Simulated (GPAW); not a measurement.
## Optical response of MgO (Periclase)

Aim: the dielectric function of MgO (Periclase), and the optical constants that follow from it. The cell comes from an older database entry, whose edges can differ from later determinations, mostly by under a per cent.

Method: DFT, LDA, plane-wave PAW (GPAW data sets), scalar-relativistic, RPA, optical limit, in GPAW 26.7.0.

This is a report of a sequence of runs, with most program output left out.

The database entry behind the starting cell differs from later determinations by our own check (about 0.1 % long), so it need not match the best structure at ambient conditions.

### Step 1. The starting structure

The structure is cubic, space group Fm-3m (No. 225). Conventional cell: a = 4.217 Å, b = 4.217 Å, c = 4.217 Å, α = 90.00°, β = 90.00°, γ = 90.00°. Nearest to Mg lie 6 O at 2.11 Å. Nearest to O lie 6 Mg at 2.11 Å. Farther neighbours and most contacts between anions are not listed.

Coordinates:

```cif
data_structure
_symmetry_space_group_name_H-M 'P 1'
_symmetry_Int_Tables_number 1
_cell_length_a 2.9819
_cell_length_b 2.9819
_cell_length_c 2.9819
_cell_angle_alpha 60.000
_cell_angle_beta 60.000
_cell_angle_gamma 60.000
_cell_volume 18.75
loop_
_atom_site_label
_atom_site_type_symbol
_atom_site_fract_x
_atom_site_fract_y
_atom_site_fract_z
_atom_site_occupancy
Mg1 Mg 0.00000 0.00000 0.00000 1
O2 O 0.50000 0.50000 0.50000 1
```

### Step 2. Ground state

The self-consistent density comes first; it also tells whether there is a gap, which decides the occupations and the need for a Drude term.

This step: DFT, LDA, plane-wave PAW (GPAW data sets), scalar-relativistic, ground state (GPAW 26.7.0).

Contents of gs.py:

```python
from ase import Atoms
from ase.dft.bandgap import bandgap
from gpaw import GPAW, PW, FermiDirac

atoms = Atoms(['Mg', 'O'],
              cell=[[0.000000000000, 2.108500000000, 2.108500000000],
                    [2.108500000000, 0.000000000000, 2.108500000000],
                    [2.108500000000, 2.108500000000, 0.000000000000]],
              scaled_positions=[[0.000000000000, 0.000000000000, 0.000000000000],
                                [0.500000000000, 0.500000000000, 0.500000000000]],
              pbc=[True, True, True])
atoms.calc = GPAW(mode=PW(500), xc='LDA', kpts={'size': (9, 9, 9), 'gamma': True},
                  occupations=FermiDirac(0.05), maxiter=150, txt='gs.txt')
print('energy (eV)', atoms.get_potential_energy())
print('Fermi level (eV)', atoms.calc.get_fermi_level())
print('valence electrons', atoms.calc.get_number_of_electrons())
print('gap (eV)', bandgap(atoms.calc, output=None)[0])
print('direct gap (eV)', bandgap(atoms.calc, direct=True, output=None)[0])
atoms.calc.write('gs.gpw')
```

Started as:

```
OMP_NUM_THREADS=1 python gs.py
```

Run time: 4.8 s. Hardware: 1 thread of Arm Neoverse V1, shared host; peak memory 0.13 GiB.

This step gave:

```
energy                 : -13.14 eV
Fermi energy           : 5.423 eV
gap on the k-mesh      : 4.653 eV
direct gap on the mesh : 4.653 eV
electrons              : 16
```

There is a gap, 4.65 eV on this mesh (points off the mesh can give less), so no carriers' term is needed.

### Step 3. Bands for the response

At the fixed density, many empty bands are solved on the mesh of the response, since the spectrum sums over them.

This step: DFT, LDA, plane-wave PAW (GPAW data sets), scalar-relativistic, bands at fixed density (GPAW 26.7.0).

Contents of nscf.py:

```python
from ase.dft.bandgap import bandgap
from gpaw import GPAW, FermiDirac

calc = GPAW('gs.gpw').fixed_density(kpts={'size': (14, 14, 14), 'gamma': True}, nbands=26, convergence={'bands': 20},
                                    occupations=FermiDirac(0.001), txt='nscf.txt')
print('gap (eV)', bandgap(calc, output=None)[0])
print('direct gap (eV)', bandgap(calc, direct=True, output=None)[0])
print('top band over the Fermi level (eV)', min(calc.get_eigenvalues(kpt=k)[19] for k in range(len(calc.get_ibz_k_points()))) - calc.get_fermi_level())
calc.write('full.gpw', mode='all')
```

Started as:

```
OMP_NUM_THREADS=1 python nscf.py
```

It took 17 s on 1 thread; peak memory 0.16 GiB.

### Step 4. Dielectric function, RPA

Local fields let the induced charge screen the field inside the cell, which as a rule lowers ε, most along directions where the density is uneven.

This step: DFT, LDA, plane-wave PAW (GPAW data sets), scalar-relativistic, RPA, optical limit (GPAW 26.7.0).

Contents of df.py:

```python
from gpaw.response.df import DielectricFunction

df = DielectricFunction('full.gpw', frequencies={'type': 'nonlinear', 'domega0': 0.03, 'omega2': 8},
                        ecut=50,
                        eta=0.15,
                        nbands=20,
                        txt='df.txt')
for direction in ['x', 'z']:
    df.get_dielectric_function(xc='RPA', direction=direction, filename=f'df_{direction}.csv')
```

Started as:

```
OMP_NUM_THREADS=1 python df.py
```

Run time: 4.8 s. Hardware: 1 thread; peak memory 0.2 GiB.

Numbers from this step:

```
electronic dielectric constant ε∞, mean over x, y and z (by symmetry where fewer were run) : 3.112
main peak of Im epsilon, first axis                                                        : 10.89 eV
```

The Im ε, E ∥ x or z has structure finer than the step of the table below, so its rows give means over 0.25 eV, whole bins alone (the curve runs from 0 to 14.0 eV). Peaks (eV: height): 5.867: 1.36, 8.767: 3.62, 10.026: 3.30, 10.881: 4.90.

Values under the direct gap are tails of Lorentzian lines. Table of Im ε, E ∥ x or z by photon energy; means over each step:

photon energy (eV), Im ε, E ∥ x or z and a bar:
```
     0.25       0.00 
     0.50       0.00 
     0.75       0.00 
     1.00       0.01 
     1.25       0.01 
     1.50       0.01 
     1.75       0.01 
     2.00       0.02 
     2.25       0.02 
     2.50       0.02 
     2.75       0.02 
     3.00       0.03 
     3.25       0.03 
     3.50       0.04 
     3.75       0.05 
     4.00       0.07 
     4.25       0.09 #
     4.50       0.17 #
     4.75       0.33 ##
     5.00       0.66 ####
     5.25       0.69 ####
     5.50       0.83 #####
     5.75       1.09 #######
     6.00       1.02 #######
     6.25       0.87 ######
     6.50       1.31 #########
     6.75       1.58 ##########
     7.00       1.20 ########
     7.25       1.43 #########
     7.50       1.72 ###########
     7.75       1.94 #############
     8.00       2.10 ##############
     8.25       2.92 ###################
     8.50       3.00 ####################
     8.75       3.50 #######################
     9.00       3.09 ####################
     9.25       3.12 ####################
     9.50       2.83 ##################
     9.75       2.73 ##################
    10.00       3.18 #####################
    10.25       2.86 ###################
    10.50       3.23 #####################
    10.75       4.54 ##############################
    11.00       4.60 ##############################
    11.25       3.70 ########################
    11.50       2.99 ###################
    11.75       2.71 ##################
    12.00       2.75 ##################
    12.25       2.55 #################
    12.50       2.18 ##############
    12.75       2.15 ##############
    13.00       2.04 #############
    13.25       1.75 ###########
    13.50       1.80 ############
    13.75       2.04 #############
```

Re ε, E ∥ x or z against photon energy:

photon energy (eV), Re ε, E ∥ x or z and a bar from the least value:
```
      0.0       3.11 ###################
      0.5       3.12 ###################
      1.0       3.13 ####################
      1.5       3.16 ####################
      2.0       3.21 ####################
      2.5       3.27 ####################
      3.0       3.35 #####################
      3.5       3.46 ######################
      4.0       3.63 #######################
      4.5       3.92 #########################
      5.0       4.12 ###########################
      5.5       4.11 ###########################
      6.0       3.60 #######################
      6.5       4.24 ############################
      7.0       3.78 ########################
      7.5       4.30 ############################
      8.0       4.53 ##############################
      8.5       3.85 #########################
      9.0       2.88 ##################
      9.5       2.69 ################
     10.0       2.84 #################
     10.5       3.46 ######################
     11.0       1.21 #####
     11.5       0.53 
     12.0       0.82 ##
     12.5       0.70 #
     13.0       0.71 #
     13.5       1.25 #####
```

Refractive index n and extinction k against photon energy:

```csv
photon energy (eV),n,k
0.0,1.76,0
0.5,1.77,9.3e-4
1.0,1.77,0.00191
1.5,1.78,0.00298
2.0,1.79,0.00423
2.5,1.81,0.00577
3.0,1.83,0.00783
3.5,1.86,0.0110
4.0,1.90,0.0170
4.5,1.98,0.0422
5.0,2.04,0.171
5.5,2.04,0.207
6.0,1.92,0.260
6.5,2.08,0.315
7.0,1.96,0.287
7.5,2.11,0.407
8.0,2.18,0.468
8.5,2.08,0.691
9.0,1.87,0.794
9.5,1.81,0.779
10.0,1.89,0.864
10.5,2.02,0.780
11.0,1.74,1.34
11.5,1.33,1.11
12.0,1.36,1.01
12.5,1.21,0.877
13.0,1.21,0.865
13.5,1.31,0.679
```

The reflectivity at normal incidence, E ∥ x or z has structure finer than the step of the table below, so its rows give means over 0.5 eV, whole bins alone (the curve runs from 0 to 14.0 eV). Peaks (eV: height): 5.82: 12.8, 8.77: 18.7, 10.03: 17.0, 11.03: 25.3.

The reflectivity at normal incidence, E ∥ x or z by photon energy; means over each step:

```csv
photon energy (eV),"reflectivity at normal incidence, E ∥ x or z (%)"
0.5,7.67
1.0,7.74
1.5,7.85
2.0,8.03
2.5,8.27
3.0,8.60
3.5,9.06
4.0,9.73
4.5,10.8
5.0,11.7
5.5,12.0
6.0,11.6
6.5,13.1
7.0,12.4
7.5,14.2
8.0,15.8
8.5,17.5
9.0,16.8
9.5,15.0
10.0,16.0
10.5,17.5
11.0,24.3
11.5,20.0
12.0,17.3
12.5,15.0
13.0,12.9
13.5,10.1
```

The Im ε, E ∥ x or z has structure finer than the step of the table below, so its rows give means over 0.25 eV, whole bins alone (the curve runs from 0 to 14.0 eV). Peaks (eV: height): without local fields 8.767: 3.63, 10.881: 5.87; with local fields 5.867: 1.36, 8.767: 3.62, 10.026: 3.30, 10.881: 4.90.

Values under the direct gap are tails of Lorentzian lines. The Im ε, E ∥ x or z by photon energy; means over each step:

```csv
photon energy (eV),without local fields,with local fields
0.25,0.00169,0.00164
0.50,0.00341,0.00329
0.75,0.00516,0.00500
1.00,0.00699,0.00677
1.25,0.00890,0.00863
1.50,0.0109,0.0106
1.75,0.0132,0.0128
2.00,0.0156,0.0152
2.25,0.0183,0.0178
2.50,0.0214,0.0209
2.75,0.0250,0.0244
3.00,0.0292,0.0287
3.25,0.0345,0.0340
3.50,0.0413,0.0409
3.75,0.0507,0.0505
4.00,0.0651,0.0653
4.25,0.0921,0.0933
4.50,0.170,0.174
4.75,0.318,0.329
5.00,0.633,0.658
5.25,0.662,0.691
5.50,0.791,0.826
5.75,1.04,1.09
6.00,0.975,1.02
6.25,0.836,0.873
6.50,1.26,1.31
6.75,1.50,1.58
7.00,1.15,1.20
7.25,1.38,1.43
7.50,1.66,1.72
7.75,1.87,1.94
8.00,2.04,2.10
8.25,2.88,2.92
8.50,2.99,3.00
8.75,3.51,3.50
9.00,3.12,3.09
9.25,3.20,3.12
9.50,2.91,2.83
9.75,2.86,2.73
10.00,3.44,3.18
10.25,3.23,2.86
10.50,3.88,3.23
10.75,5.50,4.54
11.00,5.47,4.60
11.25,4.35,3.70
11.50,3.57,2.99
11.75,3.33,2.71
12.00,3.41,2.75
12.25,3.13,2.55
12.50,2.72,2.18
12.75,2.71,2.15
13.00,2.48,2.04
13.25,2.21,1.75
13.50,2.40,1.80
13.75,2.71,2.04
```

Optical constants at common wavelengths, from n + ik = √ε:

```csv
wavelength (nm),n,k,R (%),1/α
1550,1.77,0.002,7.7,82 µm
1064,1.77,0.002,7.8,38 µm
800,1.78,0.003,7.9,21 µm
633,1.79,0.004,8.0,12 µm
365,1.85,0.010,8.9,2.9 µm
248,2.04,0.171,12.0,115 nm
193,2.09,0.291,13.2,53 nm
```

Below the direct gap, k and the depth come from the tails of the Lorentzian lines, not from transitions.

Rows near the edge hang on the gap, which this functional as a rule makes too small, and phonon-assisted absorption is left out.

### Step 5. Outcome

| Item | Value |
| --- | --- |
| electronic dielectric constant ε∞, mean over x, y and z (by symmetry where fewer were run) (RPA) | 3.11 |
| main peak of Im epsilon, first axis | 10.9 eV |

**Reading.** At this level (LDA, RPA) MgO has ε∞ = 3.11 and n = 1.77 at 1550 nm, and Im ε peaks at 10.9 eV. On the mesh the gap is 4.65 eV and the least direct gap 4.65 eV. Local fields change the static value along x from 3.25 to 3.11 (-4 %). Distinct maxima of Im ε, read by a parabola through the highest points, lie at 8.79 eV (3.6), 9.23 eV (3.2), 10.02 eV (3.3) and 10.89 eV (4.9). Excitons and phonon-assisted transitions are missing; LDA gaps are as a rule too small, which pulls the onset down and ε∞ up. The sum runs over mesh points, so small or evenly spaced maxima can still be ripples of the mesh. In this version of GPAW the matrix elements of the optical limit are incomplete, which can lower ε − 1 by up to a tenth where first-row anions or d states rule, and shift it by more in d metals.

[Machine, clock and banner lines and Python warnings are left out of the logs.]

[Logs are printed without paths, hosts, clocks, repeated set-up lines and the standing remarks that a program may print on its own settings, such as how far it seeks lower states.]

[Hosts, paths, dates, database ids (printed as entryN), source tags and the programs' standing remarks are cut or masked in the printed files.]
